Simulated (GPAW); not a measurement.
# Calculated records

```
Dielectric function and optical constants of AlP
1.0
     0.00000    2.72550    2.72550
     2.72550    0.00000    2.72550
     2.72550    2.72550    0.00000
P Al
1 1
Direct
  0.75000 0.75000 0.75000
  0.00000 0.00000 0.00000
# method: DFT, PBE, plane-wave PAW (GPAW data sets), scalar-relativistic, RPA, optical limit
# program: GPAW 26.7.0
# settings: response mesh 11×11×11, line width 0.15 eV, local field cutoff 50 eV, cutoff 500 eV, RPA kernel
# cost: 1 run, 4.3 s in all on 1 thread of Intel Xeon Platinum 8375C at 2.90GHz (Ice Lake), shared host (the runs of this entry)
# notes: The database entry behind the starting cell differs from later determinations by our own check (0.1 to 0.3 % short, probably kX units). Excitons and phonon-assisted transitions are missing; PBE gaps are as a rule too small, which pulls the onset down and ε∞ up. Distinct maxima of Im ε, read by a parabola through the highest points, lie at 4.52 eV (21) and 5.66 eV (14).
# electronic dielectric constant ε∞, mean over x, y and z (by symmetry where fewer were run) (RPA): 7.62
# main peak of Im epsilon, first axis: 4.52 eV
```

[Machine, clock and banner lines and Python warnings are left out of the logs.]

[Logs are printed without paths, hosts, clocks, repeated set-up lines and the standing remarks that a program may print on its own settings, such as how far it seeks lower states.]

[Hosts, paths, dates, database ids (printed as entryN), source tags and the programs' standing remarks are cut or masked in the printed files.]
